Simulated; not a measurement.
**Y2S3 (Pnma):Si_Y, thermodynamic levels from a 60-atom cell**

Charge states of Si_Y in Y2S3 (Pnma), set against the band edges. Model: a cell of 60 host atoms with 1 Y taken out and 1 Si put in.

Program: an electronic-structure code. Level of theory: place-levels on PBEsol runs: charge-transition levels and formation energies with image-charge correction and potential alignment at the atomic sites. Results are calculated unless marked as measured.

### Step 1. The structure

The cell holds 60 atoms: 23 Y, 36 S and 1 Si. Cell: a = 10.539 Å, b = 11.486 Å, c = 10.284 Å, α = 90.0°, β = 90.0°, γ = 90.0°. It derives from Y2S3 (space group Pnma). Nearest the centre at fractional (0.307, 0.417, 0.503): Si27 at 0.00 Å, S11 at 2.80 Å, S31 at 2.80 Å, S19 at 2.80 Å, S39 at 2.80 Å, S14 at 2.81 Å, S34 at 2.81 Å, S29 at 2.81 Å.

As a file:

```xyz
60
Lattice="10.5385 0.0000 0.0000 0.0000 11.4860 0.0000 0.0000 0.0000 10.2840" Properties=species:S:1:pos:R:3 pbc="T T T"
Y     5.1590    0.9572    1.9235
Y    10.4283    0.9572    3.2185
Y     5.3795    2.8715    8.3606
Y     0.1102    2.8715    7.0655
Y     7.3043    2.8715    5.1152
Y     2.0350    2.8715    0.0268
Y     3.2342    0.9572    5.1689
Y     8.5035    0.9572   10.2572
S     5.7479    0.9572    6.4352
S     0.4786    0.9572    8.9909
S     4.7907    2.8715    3.8488
S    10.0600    2.8715    1.2932
S     6.5346    2.8715    0.5723
S     1.2653    2.8715    4.5697
S     4.0039    0.9572    9.7117
S     9.2732    0.9572    5.7144
S     7.6761    0.9572    3.1003
S     2.4068    0.9572    2.0417
S     2.8625    2.8715    7.1837
S     8.1317    2.8715    8.2424
Y     5.1590    4.7858    1.9235
Y    10.4283    4.7858    3.2185
Y     5.3795    6.7002    8.3606
Y     0.1102    6.7002    7.0655
Y     7.3043    6.7002    5.1152
Y     2.0350    6.7002    0.0268
Si    3.2342    4.7858    5.1689
Y     8.5035    4.7858   10.2572
S     5.7479    4.7858    6.4352
S     0.4786    4.7858    8.9909
S     4.7907    6.7002    3.8488
S    10.0600    6.7002    1.2932
S     6.5346    6.7002    0.5723
S     1.2653    6.7002    4.5697
S     4.0039    4.7858    9.7117
S     9.2732    4.7858    5.7144
S     7.6761    4.7858    3.1003
S     2.4068    4.7858    2.0417
S     2.8625    6.7002    7.1837
S     8.1317    6.7002    8.2424
Y     5.1590    8.6145    1.9235
Y    10.4283    8.6145    3.2185
Y     5.3795   10.5289    8.3606
Y     0.1102   10.5289    7.0655
Y     7.3043   10.5289    5.1152
Y     2.0350   10.5289    0.0268
Y     3.2342    8.6145    5.1689
Y     8.5035    8.6145   10.2572
S     5.7479    8.6145    6.4352
S     0.4786    8.6145    8.9909
S     4.7907   10.5289    3.8488
S    10.0600   10.5289    1.2932
S     6.5346   10.5289    0.5723
S     1.2653   10.5289    4.5697
S     4.0039    8.6145    9.7117
S     9.2732    8.6145    5.7144
S     7.6761    8.6145    3.1003
S     2.4068    8.6145    2.0417
S     2.8625   10.5289    7.1837
S     8.1317   10.5289    8.2424
```

Known beforehand: the electronic dielectric constant, (8.76, 8.51, 9.09), and the static one, (17.61, 17.53, 18.94), computed on the host (DFPT, PBEsol).

The cell's shortest repeat is 10.3 Å.

### Step 2. The runs of each charge state

A transition level is the Fermi level at which two charge states cost the same, so each charge needs its own total energy, at its own relaxed structure.

Each atom starts 0.08 Å or so off its site in a random direction: a symmetric start keeps its symmetry, and would miss off-centre moves and Jahn–Teller distortions. Forces are taken at one point at (¼, ¼, ¼). The cell holds 1 electron fewer than the neutral one, with a uniform background that keeps it neutral on the whole.

One of the inputs; charge, spin and start change from state to state.

qp1.relax/input.yaml

```yaml
crystal:
  lattice:
    - [10.5385497, 0.0, 0.0]
    - [0.0, 11.48603221, 0.0]
    - [0.0, 0.0, 10.2840407]
  atoms:
    - { symbol: "Y", position: [0.48953918, 0.08333333, 0.18703628] }
    - { symbol: "Y", position: [0.98953918, 0.08333333, 0.31296372] }
    - { symbol: "Y", position: [0.51046082, 0.25, 0.81296372] }
    - { symbol: "Y", position: [0.01046082, 0.25, 0.68703628] }
    - { symbol: "Y", position: [0.69310529, 0.25, 0.49738964] }
    - { symbol: "Y", position: [0.19310529, 0.25, 0.00261036] }
    - { symbol: "Y", position: [0.30689471, 0.08333333, 0.50261036] }
    - { symbol: "Y", position: [0.80689471, 0.08333333, 0.99738964] }
    - { symbol: S, position: [0.54541285, 0.08333333, 0.62574732] }
    - { symbol: S, position: [0.04541285, 0.08333333, 0.87425268] }
    - { symbol: S, position: [0.45458715, 0.25, 0.37425268] }
    - { symbol: S, position: [0.95458715, 0.25, 0.12574732] }
    - { symbol: S, position: [0.62006841, 0.25, 0.05565344] }
    - { symbol: S, position: [0.12006841, 0.25, 0.44434656] }
    - { symbol: S, position: [0.37993159, 0.08333333, 0.94434656] }
    - { symbol: S, position: [0.87993159, 0.08333333, 0.55565344] }
    - { symbol: S, position: [0.72838165, 0.08333333, 0.30147189] }
    - { symbol: S, position: [0.22838165, 0.08333333, 0.19852811] }
    - { symbol: S, position: [0.27161835, 0.25, 0.69852811] }
    - { symbol: S, position: [0.77161835, 0.25, 0.80147189] }
    - { symbol: "Y", position: [0.48953918, 0.41666667, 0.18703628] }
    - { symbol: "Y", position: [0.98953918, 0.41666667, 0.31296372] }
    - { symbol: "Y", position: [0.51046082, 0.58333333, 0.81296372] }
    - { symbol: "Y", position: [0.01046082, 0.58333333, 0.68703628] }
    - { symbol: "Y", position: [0.69310529, 0.58333333, 0.49738964] }
    - { symbol: "Y", position: [0.19310529, 0.58333333, 0.00261036] }
    - { symbol: Si, position: [0.30689471, 0.41666667, 0.50261036] }
    - { symbol: "Y", position: [0.80689471, 0.41666667, 0.99738964] }
    - { symbol: S, position: [0.54541285, 0.41666667, 0.62574732] }
    - { symbol: S, position: [0.04541285, 0.41666667, 0.87425268] }
    - { symbol: S, position: [0.45458715, 0.58333333, 0.37425268] }
    - { symbol: S, position: [0.95458715, 0.58333333, 0.12574732] }
    - { symbol: S, position: [0.62006841, 0.58333333, 0.05565344] }
    - { symbol: S, position: [0.12006841, 0.58333333, 0.44434656] }
    - { symbol: S, position: [0.37993159, 0.41666667, 0.94434656] }
    - { symbol: S, position: [0.87993159, 0.41666667, 0.55565344] }
    - { symbol: S, position: [0.72838165, 0.41666667, 0.30147189] }
    - { symbol: S, position: [0.22838165, 0.41666667, 0.19852811] }
    - { symbol: S, position: [0.27161835, 0.58333333, 0.69852811] }
    - { symbol: S, position: [0.77161835, 0.58333333, 0.80147189] }
    - { symbol: "Y", position: [0.48953918, 0.75, 0.18703628] }
    - { symbol: "Y", position: [0.98953918, 0.75, 0.31296372] }
    - { symbol: "Y", position: [0.51046082, 0.91666667, 0.81296372] }
    - { symbol: "Y", position: [0.01046082, 0.91666667, 0.68703628] }
    - { symbol: "Y", position: [0.69310529, 0.91666667, 0.49738964] }
    - { symbol: "Y", position: [0.19310529, 0.91666667, 0.00261036] }
    - { symbol: "Y", position: [0.30689471, 0.75, 0.50261036] }
    - { symbol: "Y", position: [0.80689471, 0.75, 0.99738964] }
    - { symbol: S, position: [0.54541285, 0.75, 0.62574732] }
    - { symbol: S, position: [0.04541285, 0.75, 0.87425268] }
    - { symbol: S, position: [0.45458715, 0.91666667, 0.37425268] }
    - { symbol: S, position: [0.95458715, 0.91666667, 0.12574732] }
    - { symbol: S, position: [0.62006841, 0.91666667, 0.05565344] }
    - { symbol: S, position: [0.12006841, 0.91666667, 0.44434656] }
    - { symbol: S, position: [0.37993159, 0.75, 0.94434656] }
    - { symbol: S, position: [0.87993159, 0.75, 0.55565344] }
    - { symbol: S, position: [0.72838165, 0.75, 0.30147189] }
    - { symbol: S, position: [0.22838165, 0.75, 0.19852811] }
    - { symbol: S, position: [0.27161835, 0.91666667, 0.69852811] }
    - { symbol: S, position: [0.77161835, 0.91666667, 0.80147189] }
  host:
    repeats: [1, 3, 1]
    atoms:
      - { symbol: "Y", position: [0.48953918, 0.25, 0.18703628] }
      - { symbol: "Y", position: [0.98953918, 0.25, 0.31296372] }
      # ... 18 more atoms of the perfect host
total_charge: 1
basis:
  ecutwfc: 420
  xc_grid: 2
hamiltonian:
  xc: pbesol
kpoints:
  mp_grid: { grid: [1, 1, 1], shift: [0.25, 0.25, 0.25] }
scf:
  occupations: { method: fixed }
  max_iter: 100
output:
  forces: true
  charged_corrections:
    epsilon: [8.76, 8.51, 9.09]
    static_epsilon: [17.61, 17.53, 18.94]
    defect_position: [0.308155, 0.416667, 0.504586]
relax:
  f_tol: 0.02
  max_steps: 80
  random_displacement: { amplitude: 0.08, seed: 4651 }
checkpoint:
  write: "../qp1.relax.run"
  compress: false
  write_wavefunctions: true
  write_every: 100000
```

Run with:

```bash
$ dft run input.yaml --threads 4 --pin off --max-ram 6594MiB --backend cpu --events-out ev --progress --plain --runs-dir out
```

The run of this state that the levels use, under PBEsol:

qp1.point/input.yaml

```yaml
crystal:
  checkpoint: "../qp1.relax.run"
  host: checkpoint
total_charge: 1
basis:
  ecutwfc: 420
  xc_grid: 2
hamiltonian:
  xc: pbesol
kpoints:
  mp_grid: { grid: [1, 1, 1], shift: [0.25, 0.25, 0.25] }
scf:
  occupations: { method: fixed }
  max_iter: 100
output:
  forces: true
  eigenvalues: true
  charged_corrections:
    epsilon: [8.76, 8.51, 9.09]
    static_epsilon: [17.61, 17.53, 18.94]
    defect_position: [0.308155, 0.416667, 0.504586]
  eigenstates: { localisation: true }
  populations: true
  band_densities: [{ bands: [v1, v1] }, { bands: [c1, c1] }]
  write_density: true
  write_potential: true
  volumetric_format: npy
checkpoint:
  read: "../qp1.relax.run"
  write: "../qp1.point.run"
  compress: false
  write_wavefunctions: false
  write_every: 100000
```

Relaxations under PBEsol at one point at (¼, ¼, ¼); times on 4 threads of AMD EPYC 9R45, shared host:

| charge | moment (μB) | occupations | outcome | steps | largest displacement against the far atoms (Å) | time |
| --- | --- | --- | --- | --- | --- | --- |
| 0 | 1 | fixed | converged | 9 | 0.91 | 87 s |
| +1 | 0 | fixed | converged | 15 | 1.10 | 67 s |

Single points under PBEsol at one point at (¼, ¼, ¼); times on 4 threads of AMD EPYC 9R45, shared host:

| charge | moment (μB) | occupations | outcome | time |
| --- | --- | --- | --- | --- |
| 0 | 1 | fixed | converged | 15 s |
| +1 | 0 | fixed | converged | 5.7 s |

Distances (Å) from Si27 to the nearest atoms after relaxation with PBEsol:

| charge | moment (μB) | 1. | 2. | 3. | 4. | 5. | 6. |
| --- | --- | --- | --- | --- | --- | --- | --- |
| 0 | 1 | S 2.21 | S 2.21 | S 2.23 | S 3.14 | S 3.15 | S 3.38 |
| +1 | 0 | S 2.16 | S 2.17 | S 2.18 | S 2.24 | S 3.36 | S 3.40 |

(Continued in part 2 of 2.)

[Logs are printed without paths, hosts, clocks, repeated set-up lines and the standing remarks that a program may print on its own settings, such as how far it seeks lower states.]

[Hosts, paths, dates, database ids (printed as entryN), source tags and the programs' standing remarks are cut or masked in the printed files.]

[Where a table of states has a column of steps, it counts the stored structures, which are thinned; the runs took as many ionic steps or more.]

[A defect's name tells the site on which it was built; relaxed atoms can leave that site.]

[For some hosts the program warned that the k-mesh of the response run may be too coarse for force constants and the static dielectric constant; such warnings are not shown here.]
